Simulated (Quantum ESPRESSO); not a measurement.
# BaO (Fm-3m): phonons by level of theory

Aim: how far do the phonons of BaO (Fm-3m) hang on the functional and the potentials?

Program: Quantum ESPRESSO 7.5. Level of theory: DFT LDA, scalar-relativistic, plane waves, PseudoDojo norm-conserving pseudopotentials. Results are calculated unless marked as measured.

Report form: the programs' logs are mostly left out.

The database entry behind the starting cell differs from later determinations by our own check (about 0.7 % short), so it need not match the best structure at ambient conditions.

### 1. Set-up

It takes space group Fm-3m (No. 225, cubic). The conventional cell has a = 5.500 Å, b = 5.500 Å, c = 5.500 Å, α = 90.00°, β = 90.00°, γ = 90.00°. Nearest to Ba lie 6 O at 2.75 Å. O has 6 Ba at 2.75 Å nearest. Farther neighbours and most contacts between anions are not listed.

Structure file:

```
Ba O
1.0
    -2.75000    0.00000    2.75000
     0.00000    2.75000    2.75000
    -2.75000    2.75000    0.00000
Ba O
1 1
Direct
  0.00000 0.00000 0.00000
  0.50000 0.50000 0.50000
```

### 2. A first look

A cheap run with smearing and empty bands tells whether the crystal has a gap, which decides between fixed occupations and smearing later on.

probe.in reads:

```
&control
   calculation = 'scf'
   prefix = 'x'
   outdir = './tmp'
   pseudo_dir = './pseudo'
   tprnfor = .true.
   tstress = .true.
   verbosity = 'high'
/
&system
   ibrav = 2
   celldm(1) = 10.39349369
   nat = 2
   ntyp = 2
   ecutwfc = 84.0
   occupations = 'smearing'
   smearing = 'gaussian'
   degauss = 0.01
/
&electrons
   conv_thr = 1.0d-07
   mixing_beta = 0.7
   electron_maxstep = 100
/
ATOMIC_SPECIES
 Ba    137.3270  Ba.upf
 O      15.9990  O.upf
ATOMIC_POSITIONS crystal
 Ba     0.000000000   0.000000000   0.000000000
 O      0.500000000   0.500000000   0.500000000
K_POINTS automatic
 6 6 6 0 0 0
```

Started as:

```bash
$ OMP_NUM_THREADS=1 mpirun -n 4 pw.x -nk 4 -in probe.in > probe.out
```

The job ended after 4.4 s (4 MPI ranks of Arm Neoverse V1, shared host).

This step gave:

```
volume per atom   : 20.80 Å³
pressure          : -2.134 GPa
gap on the k-mesh : 1.800 eV
```

A gap of 1.8 eV opens on this mesh, so the crystal is taken as an insulator; the start stands at -2.1 GPa.

### 3. Relaxing the cell and atoms

The relaxation runs at a cutoff a fifth above that of the response, since stress converges more slowly with the basis than frequencies do. Forces and stress are brought to rest with tight thresholds.

relax.in reads:

```
&control
   calculation = 'vc-relax'
   prefix = 'x'
   outdir = './tmp'
   pseudo_dir = './pseudo'
   tprnfor = .true.
   tstress = .true.
   forc_conv_thr = 2.0d-05
   etot_conv_thr = 1.0d-07
   nstep = 40
/
&system
   ibrav = 2
   celldm(1) = 10.39349369
   nat = 2
   ntyp = 2
   ecutwfc = 101
   occupations = 'fixed'
   nbnd = 10
/
&electrons
   conv_thr = 1.0d-11
   mixing_beta = 0.7
   electron_maxstep = 100
/
&ions
/
&cell
   press_conv_thr = 0.2
/
ATOMIC_SPECIES
 Ba    137.3270  Ba.upf
 O      15.9990  O.upf
ATOMIC_POSITIONS crystal
 Ba     0.000000000   0.000000000   0.000000000
 O      0.500000000   0.500000000   0.500000000
K_POINTS automatic
 10 10 10 0 0 0
```

Started as:

```bash
$ OMP_NUM_THREADS=1 mpirun -n 4 pw.x -nk 4 -in relax.in > relax.out
```

It took 65 s on 4 MPI ranks; 4.3 min of CPU time.

Relaxation path:

```
step  energy less that of the first step (eV)  largest force (eV/Å)  pressure (GPa)  volume (Å³)
   1                                   0.0000                0.0000           -2.10        41.59
   2                                  -0.0047                0.0000           -1.27        41.15
   3                                  -0.0072                0.0000            0.06        40.49
   4                                  -0.0073                0.0000            0.00        40.52
   5                                  -0.0073                0.0000            0.00        40.52
   6                                  -0.0072                0.0000            0.00        40.52
```

```
conventional cell, symmetrised  before  after  change
                         a (Å)   5.500  5.452  -0.9 %
                         b (Å)   5.500  5.452  -0.9 %
                         c (Å)   5.500  5.452  -0.9 %
              volume (Å³/atom)   20.80  20.26  -2.6 %
```

The relaxed structure:

```cif
data_structure
_symmetry_space_group_name_H-M 'P 1'
_symmetry_Int_Tables_number 1
_cell_length_a 3.8552
_cell_length_b 3.8552
_cell_length_c 3.8552
_cell_angle_alpha 60.000
_cell_angle_beta 60.000
_cell_angle_gamma 60.000
_cell_volume 40.52
loop_
_atom_site_label
_atom_site_type_symbol
_atom_site_fract_x
_atom_site_fract_y
_atom_site_fract_z
_atom_site_occupancy
Ba1 Ba 0.00000 0.00000 0.00000 1
O2 O 0.50000 0.50000 0.50000 1
```

The last row of the table of steps is pw.x's closing run on a basis chosen anew for the final cell, so its energy can jump.

This step gave:

```yaml
volume_per_atom: 20.26 Å³
pressure: -0.001 GPa
gap_on_the_k_mesh: 1.698 eV
```

The volume changes by -2.6 % from the cell with which this run began.

### 4. Ground state

Perturbation theory inherits every error of the wavefunctions, so the threshold is set near the limit of the arithmetic. With a gap, occupations are fixed, which also allows the response to an electric field.

scf.in reads:

```
&control
   calculation = 'scf'
   prefix = 'x'
   outdir = './tmp'
   pseudo_dir = './pseudo'
   tprnfor = .true.
   tstress = .true.
/
&system
   ibrav = 2
   celldm(1) = 10.30297571
   nat = 2
   ntyp = 2
   ecutwfc = 84.0
   occupations = 'fixed'
   nbnd = 10
/
&electrons
   conv_thr = 1.0d-12
   mixing_beta = 0.7
   electron_maxstep = 100
/
ATOMIC_SPECIES
 Ba    137.3270  Ba.upf
 O      15.9990  O.upf
ATOMIC_POSITIONS crystal
 Ba     0.000000000   0.000000000   0.000000000
 O      0.500000000   0.500000000   0.500000000
K_POINTS automatic
 12 12 12 0 0 0
```

Started as:

```bash
$ OMP_NUM_THREADS=1 mpirun -n 4 pw.x -nk 4 -in scf.in > scf.out
```

Run time: 21 s. Hardware: 4 MPI ranks.

Read from the output:

```
pressure : -0.018 GPa
```

The cell stands at -0.018 GPa, close enough for phonons.

### 5. Zone-centre response

At q = 0 one unit cell holds all displacements; symmetry groups them into irreducible representations that are solved one by one. The response to a field gives ε∞ and the Born charges, which polar modes need.

ph.in reads:

```
phonons
&inputph
   prefix = 'x'
   outdir = './tmp'
   fildyn = 'g.dyn'
   tr2_ph = 1.0d-18
   epsil = .true.
/
0.000000000000 0.000000000000 0.000000000000
```

Started as:

```bash
$ OMP_NUM_THREADS=1 mpirun -n 4 ph.x -nk 4 -in ph.in > ph.out
```

Wall time 5.6 min (4 MPI ranks); 22 min of CPU time.

Numbers from this step:

```yaml
miss_of_the_charge_sum_rule: 1.60e-4 e
largest_acoustic_frequency_at_the_zone_centre_before_the_sum_rule: -0.93 cm⁻¹
highest_optical_zone_centre_mode_no_lo_to_term: 97.79 cm⁻¹
lowest_optical_zone_centre_mode: 97.79 cm⁻¹
mean_high_frequency_dielectric_constant: 4.328
largest_born_charge_in_size_third_of_the_trace: 2.796 e
```

Born charge (rows field, columns displacement), before the sum rule (e), principal values of the symmetric part by kind of site:

```
atom  atoms with these values    low  middle   high   mean
 Ba1                        1   2.80    2.80   2.80   2.80
  O2                        1  -2.80   -2.80  -2.80  -2.80
```

In full for Ba1:

```
2.80 0.00 0.00
0.00 2.80 0.00
0.00 0.00 2.80
```

High-frequency dielectric tensor:

```
4.33 0.00 0.00
0.00 4.33 0.00
0.00 0.00 4.33
```

The acoustic modes at Γ come out as far as 0.9 cm⁻¹ from zero, where they should vanish, a small numerical error; the Born charges miss their sum rule by 1.6e-4 e, which is good.

### 6. Zone-centre analysis

A rigid shift of the crystal must cost nothing, but grids and finite bases break this; the acoustic sum rule is imposed before the matrix is diagonalised again. With Born charges the intensities follow, and the static dielectric tensor.

dynmat.in reads:

```
&input
   fildyn = 'g.dyn'
   asr = 'simple'
   fileig = 'dynmat.eig'
   lperm = .true.
/
```

Started as:

```bash
$ dynmat.x -in dynmat.in > dynmat.out
```

Run time: 0.46 s. Hardware: 1 thread.

Read from the output:

```yaml
highest_optical_zone_centre_mode_no_lo_to_term: 97.84 cm⁻¹
lowest_optical_zone_centre_mode: 97.84 cm⁻¹
mean_static_dielectric_constant: 73.56
```

Unit eigenvectors of the mass-weighted matrix after the sum rule; no LO-TO term. The modes at Γ (shares of kinetic energy by element, %):

```
mode  frequency (cm⁻¹)  symmetry  Ba %  O %
   1               0.0  acoustic    90   10
   2               0.0  acoustic    90   10
   3               0.0  acoustic    90   10
   4              97.8       T1u    10   90
   5              97.8       T1u    10   90
   6              97.8       T1u    10   90
```

Displacements in mode 6 (97.8 cm⁻¹), the largest set to 1:
```
Ba1  0.00 -0.01 -0.12
O2   0.00  0.12  1.00
```

Degenerate modes summed, no LO-TO term. Lines of the infrared spectrum (strongest = 100):

```
position (cm⁻¹)  lines merged  label  IR intensity, relative
             98             3    T1u                     100
```

Static dielectric tensor (ions relaxed, fixed cell):

```
73.56  0.00  0.00
 0.00 73.56  0.00
 0.00  0.00 73.56
```

The rule moves no optical mode by more than 0.1 cm⁻¹.

### 7. The LO-TO splitting (1 0 0)

A longitudinal polar mode sets up a macroscopic field that stiffens it; the term hangs on the direction from which q goes to zero.

dynmat.in reads:

```
&input
   fildyn = 'g.dyn'
   asr = 'simple'
   fileig = 'dynmat.eig'
   q(1) = 1.0
   q(2) = 0.0
   q(3) = 0.0
/
```

Started as:

```bash
$ dynmat.x -in dynmat.in > dynmat.out
```

Run time: 0.46 s. Hardware: 1 thread.

Numbers from this step:

```
highest mode moved by the LO-TO term : 403.3 cm⁻¹
```

Zone-centre frequencies as printed; negative means imaginary. Modes:

```
mode  frequency (cm⁻¹)
   1                 0
   2                 0
   3                 0
   4             97.84
   5             97.84
   6             403.3
```

The field moves one mode, from 98 to 403 cm⁻¹; the others stay.

### 8. Relaxation, PBE, PseudoDojo NC

Each level has its own equilibrium cell, and frequencies belong to that cell.

The potential files change with the level, under the same file names as before.

This step: DFT PBE, scalar-relativistic, plane waves, PseudoDojo norm-conserving pseudopotentials (Quantum ESPRESSO 7.5).

Edit relax.in of step 3 so:

```diff
@@ -13,3 +13,3 @@
    ibrav = 2
-   celldm(1) = 10.39349369
+   celldm(1) = 10.30297571
    nat = 2
```

Started as:

```bash
$ OMP_NUM_THREADS=1 mpirun -n 4 pw.x -nk 4 -in relax.in > relax.out
```

Run time: 85 s. Hardware: 4 MPI ranks; 5.6 min of CPU time.

Relaxation path:

```
step  energy less that of the first step (eV)  largest force (eV/Å)  pressure (GPa)  volume (Å³)
   1                                   0.0000                0.0000            6.15        40.52
   2                                  -0.0378                0.0000            3.35        41.80
   3                                  -0.0558                0.0000            0.72        43.24
   4                                  -0.0568                0.0000            0.05        43.66
   5                                  -0.0568                0.0000            0.00        43.69
   6                                  -0.0568                0.0000            0.00        43.69
   7                                  -0.0568                0.0000            0.00        43.69
```

```
conventional cell, symmetrised  before  after  change
                         a (Å)   5.452  5.591  +2.5 %
                         b (Å)   5.452  5.591  +2.5 %
                         c (Å)   5.452  5.591  +2.5 %
              volume (Å³/atom)   20.26  21.84  +7.8 %
```

Final coordinates:

```xyz
2
Lattice="-2.7954 0.0000 2.7954 0.0000 2.7954 2.7954 -2.7954 2.7954 0.0000" Properties=species:S:1:pos:R:3 pbc="T T T"
Ba    0.0000    0.0000    0.0000
O    -2.7954    2.7954    2.7954
```

This step gave:

```yaml
volume_per_atom: 21.84 Å³
pressure: 0 GPa
gap_on_the_k_mesh: 2.100 eV
```

The volume changes by +7.8 % from the cell with which this run began.

### 9. Self-consistent run for the response, PBE, PseudoDojo NC

Edit scf.in of step 4 so:

```diff
@@ -10,3 +10,3 @@
    ibrav = 2
-   celldm(1) = 10.30297571
+   celldm(1) = 10.56519804
    nat = 2
```

Started as:

```bash
$ OMP_NUM_THREADS=1 mpirun -n 4 pw.x -nk 4 -in scf.in > scf.out
```

Elapsed: 24 s, on 4 MPI ranks.

Read from the output:

- pressure: -0.01400 GPa

### 10. Linear response at Γ, PBE, PseudoDojo NC

It starts from a fresh copy of the ground state of step 9.

ph.in is that of step 5.

Started as:

```bash
$ OMP_NUM_THREADS=1 mpirun -n 4 ph.x -nk 4 -in ph.in > ph.out
```

The job ended after 5.7 min (4 MPI ranks; 23 min of CPU time).

Read from the output:

```
miss of the charge sum rule                                       : 1.90e-4 e
largest acoustic frequency at the zone centre before the sum rule : -4.05 cm⁻¹
highest optical zone-centre mode (no LO-TO term)                  : 81.25 cm⁻¹
lowest optical zone-centre mode                                   : 81.25 cm⁻¹
mean high-frequency dielectric constant                           : 4.214
largest Born charge in size (third of the trace)                  : 2.730 e
```

Born charge (rows field, columns displacement), before the sum rule (e), principal values of the symmetric part by kind of site:

```
atom  atoms with these values    low  middle   high   mean
 Ba1                        1   2.73    2.73   2.73   2.73
  O2                        1  -2.73   -2.73  -2.73  -2.73
```

In full for O2:

```
-2.73  0.00  0.00
 0.00 -2.73  0.00
 0.00  0.00 -2.73
```

The acoustic modes at Γ come out as far as 4.0 cm⁻¹ from zero, where they should vanish, a small numerical error; the Born charges miss their sum rule by 1.9e-4 e, which is good.

### 11. Modes with the sum rule, PBE, PseudoDojo NC

dynmat.in reads:

```
&input
   fildyn = 'g.dyn'
   asr = 'simple'
   fileig = 'dynmat.eig'
   lperm = .true.
/
```

Started as:

```bash
$ dynmat.x -in dynmat.in > dynmat.out
```

Elapsed: 0.46 s, on 1 thread.

Numbers from this step:

```yaml
highest_optical_zone_centre_mode_no_lo_to_term: 82.06 cm⁻¹
lowest_optical_zone_centre_mode: 82.06 cm⁻¹
mean_static_dielectric_constant: 91.22
```

Unit eigenvectors of the mass-weighted matrix after the sum rule; no LO-TO term. The modes at Γ (shares of kinetic energy by element, %):

```
mode  frequency (cm⁻¹)  symmetry  Ba %  O %
   1               0.0  acoustic    90   10
   2               0.0  acoustic    90   10
   3               0.0  acoustic    90   10
   4              82.1       T1u    10   90
   5              82.1       T1u    10   90
   6              82.1       T1u    10   90
```

With PBE and PseudoDojo NC the highest optical mode lies at 82 cm⁻¹, -16.1 % from the first level, in a cell 7.8 % larger.

### 12. A frozen mode, PBE, PseudoDojo NC

The atoms are moved along one mode, by 0.015 Å at most in any Cartesian component, and the restoring forces give its frequency without the response code: a check of the response kernel of this functional.

frozen.in reads:

```
&control
   calculation = 'scf'
   prefix = 'x'
   outdir = './tmp'
   pseudo_dir = './pseudo'
   tprnfor = .true.
/
&system
   ibrav = 2
   celldm(1) = 10.56519804
   nat = 2
   ntyp = 2
   ecutwfc = 84.0
   occupations = 'fixed'
   nbnd = 10
/
&electrons
   conv_thr = 1.0d-11
   mixing_beta = 0.7
   electron_maxstep = 100
/
ATOMIC_SPECIES
 Ba    137.3270  Ba.upf
 O      15.9990  O.upf
ATOMIC_POSITIONS crystal
 Ba     0.000312542  -0.000312542   0.000312542
 O      0.497317051   0.502682949   0.497317051
K_POINTS automatic
 12 12 12 0 0 0
```

Started as:

```bash
$ OMP_NUM_THREADS=1 mpirun -n 4 pw.x -nk 4 -in frozen.in > frozen.out
```

Run time: 50 s. Hardware: 4 MPI ranks; 3.3 min of CPU time.

This step gave:

```
frequency from the forces      : 82.1 cm⁻¹
frequency from linear response : 82.1 cm⁻¹
```

The forces give 82.1 cm⁻¹ against 82.1 cm⁻¹ from linear response after the sum rule and 81.2 cm⁻¹ before it.

### 13. Relaxing the cell and atoms, PBE+D3(BJ), GBRV ultrasoft

The potential files change with the level, under the same file names as before.

This step: DFT PBE+D3(BJ), scalar-relativistic, plane waves, GBRV ultrasoft pseudopotentials (Quantum ESPRESSO 7.5).

Edit relax.in of step 8 so:

```diff
@@ -16,5 +16,9 @@
    ntyp = 2
-   ecutwfc = 101
+   ecutwfc = 54
+   ecutrho = 324.0
    occupations = 'fixed'
    nbnd = 10
+   vdw_corr = 'grimme-d3'
+   dftd3_version = 4
+   dftd3_threebody = .false.
 /
```

Started as:

```bash
$ OMP_NUM_THREADS=1 mpirun -n 4 pw.x -nk 4 -in relax.in > relax.out
```

Run time: 45 s. Hardware: 4 MPI ranks.

Step by step:

```
step  energy less that of the first step (eV)  largest force (eV/Å)  pressure (GPa)  volume (Å³)
   1                                   0.0000                0.0000            4.38        40.52
   2                                  -0.0192                0.0000            2.40        41.43
   3                                  -0.0281                0.0000            0.45        42.45
   4                                  -0.0284                0.0000            0.02        42.69
   5                                  -0.0284                0.0000            0.00        42.70
   6                                  -0.0300                0.0000            0.01        42.70
```

```
conventional cell, symmetrised  before  after  change
                         a (Å)   5.452  5.548  +1.8 %
                         b (Å)   5.452  5.548  +1.8 %
                         c (Å)   5.452  5.548  +1.8 %
              volume (Å³/atom)   20.26  21.35  +5.4 %
```

The relaxed structure:

```cif
data_structure
_symmetry_space_group_name_H-M 'P 1'
_symmetry_Int_Tables_number 1
_cell_length_a 3.9233
_cell_length_b 3.9233
_cell_length_c 3.9233
_cell_angle_alpha 60.000
_cell_angle_beta 60.000
_cell_angle_gamma 60.000
_cell_volume 42.70
loop_
_atom_site_label
_atom_site_type_symbol
_atom_site_fract_x
_atom_site_fract_y
_atom_site_fract_z
_atom_site_occupancy
Ba1 Ba 0.00000 0.00000 0.00000 1
O2 O 0.50000 0.50000 0.50000 1
```

Numbers from this step:

```yaml
volume_per_atom: 21.35 Å³
pressure: 0.007000 GPa
gap_on_the_k_mesh: 2.059 eV
```

The volume changes by +5.4 % from the cell with which this run began.

### 14. Self-consistent run for the response, PBE+D3(BJ), GBRV ultrasoft

Edit scf.in of step 9 so:

```diff
@@ -10,8 +10,12 @@
    ibrav = 2
-   celldm(1) = 10.56519804
+   celldm(1) = 10.48501839
    nat = 2
    ntyp = 2
-   ecutwfc = 84.0
+   ecutwfc = 45.0
+   ecutrho = 270.0
    occupations = 'fixed'
    nbnd = 10
+   vdw_corr = 'grimme-d3'
+   dftd3_version = 4
+   dftd3_threebody = .false.
 /
```

Started as:

```bash
$ OMP_NUM_THREADS=1 mpirun -n 4 pw.x -nk 4 -in scf.in > scf.out
```

The job ended after 9.5 s (4 MPI ranks).

This step gave:

| Item | Value |
| --- | --- |
| pressure | 0.05300 GPa |

### 15. Hessian of the dispersion term, PBE+D3(BJ), GBRV ultrasoft

The dispersion term is no part of the electronic response, so its second derivatives are made apart and read by ph.x.

d3hess.in reads:

```
&input
   prefix = 'x'
   outdir = './tmp'
   step = 0.001
/
```

Started as:

```bash
$ d3hess.x -in d3hess.in > d3hess.out
```

Wall time 1.9 s (1 thread).

### 16. Linear response at Γ, PBE+D3(BJ), GBRV ultrasoft

It starts from a fresh copy of the ground state of step 14.

ph.in is that of step 10.

Started as:

```bash
$ OMP_NUM_THREADS=1 mpirun -n 4 ph.x -nk 4 -in ph.in > ph.out
```

The job ended after 1.7 min (4 MPI ranks; 6.8 min of CPU time).

Read from the output:

```yaml
miss_of_the_charge_sum_rule: 0.001720 e
largest_acoustic_frequency_at_the_zone_centre_before_the_sum_rule: -0.76 cm⁻¹
highest_optical_zone_centre_mode_no_lo_to_term: 101.9 cm⁻¹
lowest_optical_zone_centre_mode: 101.9 cm⁻¹
mean_high_frequency_dielectric_constant: 4.210
largest_born_charge_in_size_third_of_the_trace: 2.760 e
```

Born charge (rows field, columns displacement), before the sum rule (e), principal values of the symmetric part by kind of site:

```
atom  atoms with these values    low  middle   high   mean
 Ba1                        1   2.76    2.76   2.76   2.76
  O2                        1  -2.76   -2.76  -2.76  -2.76
```

In full for Ba1:

```
2.76 0.00 0.00
0.00 2.76 0.00
0.00 0.00 2.76
```

The acoustic modes at Γ come out as far as 0.8 cm⁻¹ from zero, where they should vanish, a small numerical error; the Born charges miss their sum rule by 0.0017 e, which is good.

### 17. Zone-centre analysis, PBE+D3(BJ), GBRV ultrasoft

dynmat.in is that of step 11.

Started as:

```bash
$ dynmat.x -in dynmat.in > dynmat.out
```

The job ended after 0.45 s (1 thread).

Numbers from this step:

| Property | Result |
| --- | --- |
| mean static dielectric constant | 63.19 |

Unit eigenvectors of the mass-weighted matrix after the sum rule; no LO-TO term. The modes at Γ (shares of kinetic energy by element, %):

```
mode  frequency (cm⁻¹)  symmetry  Ba %  O %
   1               0.0  acoustic    90   10
   2               0.0  acoustic    90   10
   3               0.0  acoustic    90   10
   4             101.9       T1u    10   90
   5             101.9       T1u    10   90
   6             101.9       T1u    10   90
```

With PBE+D3(BJ) and GBRV ultrasoft the highest optical mode lies at 102 cm⁻¹, +4.1 % from the first level, in a cell 5.4 % larger.

(Part 1 of 3 ends here.)

[Host names and launcher messages were left out of these logs when they were recorded.]

[Logs are printed without paths, hosts, clocks, repeated set-up lines and the standing remarks that a program may print on its own settings, such as how far it seeks lower states.]

[Hosts, paths, dates, database ids (printed as entryN), source tags and the programs' standing remarks are cut or masked in the printed files.]
